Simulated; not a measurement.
# Charge state +1 of Sr_Si in Si3N4 (P6_3/m), part 2 of 2

Aim: the structure, spin and electronic states of Sr_Si in Si3N4 (P6_3/m) with charge +1. The model is a cell of 126 host atoms with 1 Si taken out and 1 Sr put in.

Plane-wave PAW DFT, PBEsol; relaxation and single points of a defect supercell at fixed charge in a uniform background.

So far: Set-up; Relaxing the atoms, PBEsol.

## 3. Levels and charges at this geometry

Level of this step: plane-wave PAW DFT, PBEsol; single point of a charged defect supercell on the structure relaxed with PBEsol; PAW set soft_1.

The relaxed structure is kept and the sampling changed to a 2×2×2 shifted mesh. This run also reports how far each state near the gap is spread, and the spin density at the nuclei.

The sampling is now a 2×2×2 shifted mesh.

Contents of qp1_M1.point/input.yaml:

```yaml
crystal:
  checkpoint: "../qp1_M1.relax.run"
  host: checkpoint
total_charge: 1
basis:
  ecutwfc: 420
  xc_grid: 2
hamiltonian:
  xc: pbesol
  pseudopotentials: { kind: paw, paw: { folder: soft_1 }, xc_functional: pbe }
kpoints:
  mp_grid: { grid: [2, 2, 2], shift: [0.5, 0.5, 0.5] }
magnetization:
  spin_polarized: true
  initial_magnetization: 1
  spin_locking: { lock_magnetization: hard }
scf:
  occupations: { method: fermi_dirac, width: 0.01 }
  max_iter: 100
output:
  forces: true
  eigenvalues: true
  charged_corrections:
    epsilon: [4.29, 4.29, 4.37]
    static_epsilon: [8.29, 8.29, 8.25]
    defect_position: [0.352834, 0.473222, 0.583333]
  eigenstates: { localisation: true }
  populations: true
  efg: {}
checkpoint:
  read: "../qp1_M1.relax.run"
  write: "../qp1_M1.point.run"
  compress: false
  write_wavefunctions: false
  write_every: 100000
```

Launch:

```
> dft run input.yaml --threads 4 --pin off --max-ram 15073MiB --backend cpu --events-out ev --progress --plain --runs-dir out
```

Numbers of over 12 decimals in the logs are rounded to 6 here.

The log of the run:

```text
[...]
crystal.checkpoint: the structure is that of <dir>, a `relax` run, at its step 10: its result, under pbesol at a charge of 1 e; 126 atoms read, 0 with a starting moment; crystal.structure_sha256 for this input is
Sr: output.efg is read without spin–orbit coupling, which moves field gradients at and beside such atoms by some per cent and up to a factor of two; PAW files take it under magnetization.noncollinear and magnetization.spin_orbit
[...]
Crystal: 126 atoms, lattice volume = 1318.628 Å³
Basis set: ecut = 420 eV, 25805 PW (Γ), exchange–correlation on 180×180×120 points (8 copies of the dense FFT grid, shifted against one another)
Bands: 417, of which v1, the nominal top of the filled ones, is band 291 counted from 1 (290 counted from 0)
Symmetry: 1 space group operations
[...]
k-points: 4 of 8 (time reversal used)
[...]
Starting moments: Σ|m| = 1 μB on 126 of 126 sites; this step starts from the density that it was given
[...]
SCF iter  13: F=-63834.912055 eV  HF=-63834.912055 eV  |F-HF|=9.90e-10  |Δ(HF+E_count)|=  5.82e-11  Δρ=3.25e-7 (↑2.76e-7 ↓3.25e-7)  dr2=4.48e-9  dr2_m=2.61e-10  M=1.000 μB ∫|m|=2.600 μB  ethr=5.47e-12  ⟨swp⟩=3.0  Hψ=7371  notcnv=0
SCF 1 converged in 13 iterations: F = -63834.912055 eV  dr2 = 4.48e-9
[...]
SCF converged after 13 iterations
Stability checked in part: among states of this total moment the steps that led to this state did not find it unstable. No probe was made; neither looks for a lower state of another moment (fixed_total_moment; see scf.lower_state_search)
Magnetization: 1.0000 μB (291.0000 up, 290.0000 down)
Absolute magnetization: 2.6030 μB (∫|ρ↑−ρ↓|, with the PAW one-centre terms)
[...]
Per-site moments (μB) at R_I (Å): [(0.000525822, 0.710695), (0.000650223, 0.684240), (0.000324004, 0.708326), [... 123 left out ...]
Free energy (F): -63834.912055 eV
[...]
Internal energy: -63834.910049 eV  (E = F + TS)
E sigma→0 (E₀):  -63834.911052 eV
Entropy (-TS):   -0.002006 eV (-0.016 meV/atom)
Fermi energy:    8.122942 (↑ 8.104205, ↓ 8.131113) eV
[...]
--- Forces (eV/Å), atoms counted from 1 ---
  atom   1  Si     0.03358615    -0.01729105     0.00860315
  atom   2  Si    -0.02265987     0.03176389    -0.00436207
  [... 41 atoms left out ...]
  atom  44  Sr    -0.00472999    -0.04888634     0.02259537
  [... 4 atoms left out ...]
  atom  49  Si     0.04205563    -0.00458672     0.08205551
  [... 12 atoms left out ...]
  atom  62  N     -0.00121935    -0.05016930    -0.00583124
  [... 4 atoms left out ...]
  atom  67  N      0.00135321     0.00727163    -0.00013950
  [... 3 atoms left out ...]
  atom  71  N      0.01221709     0.00940978     0.02916206
  [... 11 atoms left out ...]
  atom  83  N     -0.01016838     0.00927110    -0.00013704
  [... 2 atoms left out ...]
  atom  86  Si     0.00321579     0.01743341    -0.00478440
  [... 4 atoms left out ...]
  atom  91  Si     0.02305425     0.01885539    -0.08164557
  [... 21 atoms left out ...]
  atom 113  N      0.01423257     0.04401077    -0.03302819
  [... 13 atoms left out ...]
  max |Σ_I F_I| component: 3.63e-5 eV/Å
--- PAW observables at the nuclei: V_zz in 10²¹ V/m², potentials from the cell's mean, atoms counted from 1 ---
  [... 2 lines on atoms farther from the defect left out ...]
  atom   2  Si V_zz =    +1.985197   η = 0.5820   by run symmetry: allowed
            electrostatic potential = -1360.412386 V   contact ρ = 12820.370969 e/Å³   contact ρ_s (e/Å³): all electrons -0.065299, valence -0.063207
  [... 82 lines on atoms farther from the defect left out ...]
  atom  44  Sr V_zz =    -5.507311   η = 0.4691   by run symmetry: allowed
[...]
atom  49  Si V_zz =    -2.249698   η = 0.6495   by run symmetry: allowed
[...]
atom  62  N  V_zz =    -4.668243   η = 0.6888   by run symmetry: allowed
[...]
atom  67  N  V_zz =    -4.266639   η = 0.1395   by run symmetry: allowed
[...]
atom  71  N  V_zz =    -2.471045   η = 0.5878   by run symmetry: allowed
[...]
atom  83  N  V_zz =    -4.279665   η = 0.1117   by run symmetry: allowed
[...]
atom  86  Si V_zz =    +2.063393   η = 0.7636   by run symmetry: allowed
[...]
atom  91  Si V_zz =    -2.291520   η = 0.6329   by run symmetry: allowed
[...]
atom 113  N  V_zz =    +2.196357   η = 0.7692   by run symmetry: allowed
[...]
F Makov-Payne    = n/a  (the rows are of the electrons' constant alone; dft place-levels tells what screens the charge)
[...]
--- Band table (eV; the first three rows and the last of 8) ---
[...]
[... further k-points left out ...]
--- Löwdin populations: 126 sites ---
  site symbol       q [e]    m [muB]
     0     Si      2.6367     0.0008
     1     Si      2.6885    -0.0057
  [... 41 atoms left out ...]
    43     Sr      8.1273     0.0410
  [... 4 atoms left out ...]
    48     Si      2.6522     0.0081
  [... 12 atoms left out ...]
    61      N      5.8671     0.5777
  [... 4 atoms left out ...]
    66      N      5.9579    -0.2861
  [... 3 atoms left out ...]
    70      N      5.9756     0.2642
  [... 11 atoms left out ...]
    82      N      5.9082     0.0067
  [... 2 atoms left out ...]
    85     Si      2.6856    -0.0045
  [... 4 atoms left out ...]
    90     Si      2.6512     0.0080
  [... 21 atoms left out ...]
   112      N      5.9965     0.1949
  [... 13 atoms left out ...]
  spilling = 0.014289 (of n_electrons = 581.000000)
```

It took 11 min on 4 threads of Arm Neoverse V1, shared host; peak memory 9.9 GiB.

Under PBEsol at a 2×2×2 shifted mesh the largest force component on this structure is 0.08 eV/Å.

States next to the filling edge at the first k-point, on the run's own zero (eigenstates.tsv). The participation number counts the atoms that a state is spread over, of 126; bands count from 0.

| spin | band | energy (eV) | occupation | participation | largest share on | share |
| --- | --- | --- | --- | --- | --- | --- |
| down | 284 | 7.731 | 1.00 | 48.8 | N113 | 0.06 |
| down | 285 | 7.785 | 1.00 | 43.4 | N71 | 0.06 |
| down | 286 | 7.823 | 1.00 | 43.9 | N62 | 0.06 |
| down | 287 | 7.890 | 1.00 | 31.9 | N62 | 0.10 |
| down | 288 | 7.938 | 1.00 | 40.4 | N62 | 0.08 |
| down | 289 | 8.008 | 1.00 | 36.2 | N113 | 0.09 |
| down | 290 | 8.173 | 0.01 | 10.5 | N71 | 0.20 |
| down | 291 | 8.531 | 0.00 | 5.2 | N62 | 0.38 |
| down | 292 | 12.635 | 0.00 | 53.3 | Si56 | 0.07 |
| down | 293 | 12.714 | 0.00 | 66.4 | Si56 | 0.06 |
| down | 294 | 12.849 | 0.00 | 94.0 | Si56 | 0.03 |
| up | 285 | 7.719 | 1.00 | 48.5 | N71 | 0.05 |
| up | 286 | 7.749 | 1.00 | 36.8 | N62 | 0.08 |
| up | 287 | 7.818 | 1.00 | 41.5 | N113 | 0.06 |
| up | 288 | 7.865 | 1.00 | 28.3 | N113 | 0.09 |
| up | 289 | 7.943 | 1.00 | 52.2 | N64 | 0.06 |
| up | 290 | 7.990 | 1.00 | 38.6 | N113 | 0.07 |
| up | 291 | 8.152 | 0.01 | 10.5 | N67 | 0.27 |
| up | 292 | 12.612 | 0.00 | 45.3 | Si56 | 0.08 |
| up | 293 | 12.700 | 0.00 | 69.2 | Si56 | 0.05 |
| up | 294 | 12.842 | 0.00 | 95.2 | Si56 | 0.03 |
| up | 295 | 12.887 | 0.00 | 95.5 | Si100 | 0.02 |

Under PBEsol at the first k-point of a 2×2×2 shifted mesh, the highest filled state is spin down, spread over 36 of 126 atoms, and the lowest empty one, 0.14 eV above it, is spin up, spread over 10 of 126 atoms.

Löwdin populations of the atoms near the centre, and their excess over far atoms of the same element, which can also hold differences between inequivalent host sites (the log counts sites from 0):

| atom | distance from the centre (Å) | electrons | excess |
| --- | --- | --- | --- |
| Sr44 | 0.34 | 8.127 | - |
| N67 | 2.04 | 5.958 | 0.060 |
| N113 | 2.11 | 5.996 | 0.098 |
| N71 | 2.14 | 5.976 | 0.078 |
| N62 | 2.51 | 5.867 | -0.031 |
| Si86 | 2.94 | 2.686 | 0.050 |
| Si2 | 2.96 | 2.689 | 0.053 |
| N83 | 3.01 | 5.908 | 0.010 |

The largest moments in the atoms' spheres: N62 0.37, N67 -0.17, N71 0.16, N76 0.16, N113 0.12, N35 0.08 μB.

From the caveats of place-levels on the PBEsol run of this state at a 2×2×2 shifted mesh, each cut to its opening words:

- charge +1 (1 μB): it parts from the run at its places by a charge that spreads by about 3.5 Å along one vector (2 Å or more is wide), by its potential at epsilon [4.29, 4.29, [...]

## 4. Outcome

| Quantity | Value |
| --- | --- |
| charge | +1 |
| total moment | 1.00 μB, locked in the input |
| energy gained in the first finished relaxation of this state as set up | 14.33 eV, from the randomly displaced start |
| largest displacement from the ideal sites | 0.78 Å |
| neighbours of Sr44 | N 2.21, N 2.21, N 2.22, N 2.28, N 2.74, Si 2.94, Si 2.96 Å |
| move of Sr44 off its site | 0.33 Å |
| highest filled state at the first k-point | spin down, spread over 36 of 126 atoms |
| lowest empty state at the first k-point | 0.14 eV above it, spin up, spread over 10 of 126 atoms |
| largest moment in an atom's sphere | 0.37 μB on N62 |

**Reading.** At charge +1 the cell relaxes by 14.33 eV from its start (a figure that depends in part on that start) in its first finished relaxation; after the last one (PBEsol) atoms stand up to 0.78 Å from the ideal sites; at the first k-point the highest filled state is spread over 36 of 126 atoms and the lowest empty one lies 0.14 eV above it. place-levels (PBEsol) holds charge +1 at 3 μB (lowest) and 1 μB (0.01 eV over the lowest), and puts (+1/0) at -0.03 eV (with band filling) above the valence top, with a gap of 4.19 eV. The energy fell by 14.335 eV from the randomly displaced start; against the sites as typed, N62 ends farthest off, by 0.78 Å, once the mean shift is taken out. Limits: the images are only 8.7 Å apart; PBEsol makes the gap too small and tends to spread out bound carriers.

[Logs are printed without paths, hosts, clocks, repeated set-up lines and the standing remarks that a program may print on its own settings, such as how far it seeks lower states.]

[Hosts, paths, dates, database ids (printed as entryN), source tags and the programs' standing remarks are cut or masked in the printed files.]

[A defect's name tells the site on which it was built; relaxed atoms can leave that site.]

[For some hosts the program warned that the k-mesh of the response run may be too coarse for force constants and the static dielectric constant; such warnings are not shown here.]
